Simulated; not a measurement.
# CoCu2SiS4: which shell does photoemission see at 21.2 and 150 eV? (LDA)

The valence band of CoCu2SiS4 mixes several shells. Work out by hand which one leads the spectrum's area at each photon energy.

Filled states come from the projected DOS of the program (LDA, plane waves); cross sections σ and asymmetry parameters β are those of free atoms in a Dirac–Hartree–Slater calculation. A shell's area is states × σ × angular factor, which is 1 + β·P₂(cos θ) for linear light, with θ = 10° from the polarisation and P₂ = 0.955.

**At 21.2 eV** (states counted from 11.2 eV below the zero; other shells add 0.9 to the products' sum of 73.8):

```
shell  filled states a cell  cross section (Mb an electron)      β  angular factor  product  share by hand (%)  share in the simulated spectrum (%)
Cu 3d                 19.41                           0.796  -0.20            0.81     12.5                 17                                   17
Co 3d                  7.73                           0.697  -0.20            0.81     4.36                  6                                    6
 S 3p                 18.77                            1.08   1.85            2.77     56.1                 76                                   76
```

**At 150 eV** (states counted from 16.6 eV below the zero; other shells add 1.7 to the products' sum of 27.2):

```
shell  filled states a cell  cross section (Mb an electron)     β  angular factor  product  share by hand (%)  share in the simulated spectrum (%)
Cu 3d                 19.53                           0.438  0.89            1.85     15.8                 58                                   58
Co 3d                  7.77                           0.416  0.98            1.94     6.26                 23                                   23
 S 3p                 18.89                          0.0706  1.59            2.52     3.36                 12                                   12
```

S 3p leads at 21.2 eV and Cu 3d at 150 eV. Between the two energies σ of S 3p changes by a factor 0.065 and that of Cu 3d by 0.55, so their ratio moves 8.4-fold in favour of the second. The simulated spectrum uses the same rule on the energy-resolved DOS, so the two share columns agree within a few points.

Only crystals where the two columns agree within 4 points and the lead is clear are worked in this form. Free-atom cross sections ignore the solid's final states, no escape depth or background enters, and the count of states a shell hangs on the projection.

Cost of the run (SCF, states at listed k-points, bands and DOS, LDA, spin-polarised, CoCu2SiS4, 8 atoms, k-mesh 8×8×8, cutoff 420 eV, dense mesh 10×10×10): 89 s of wall time on 4 threads of Intel Xeon Platinum 8259CL at 2.50GHz (Skylake/Cascade Lake), shared host.

[Logs are printed without paths, hosts, clocks, repeated set-up lines and the standing remarks that a program may print on its own settings, such as how far it seeks lower states.]
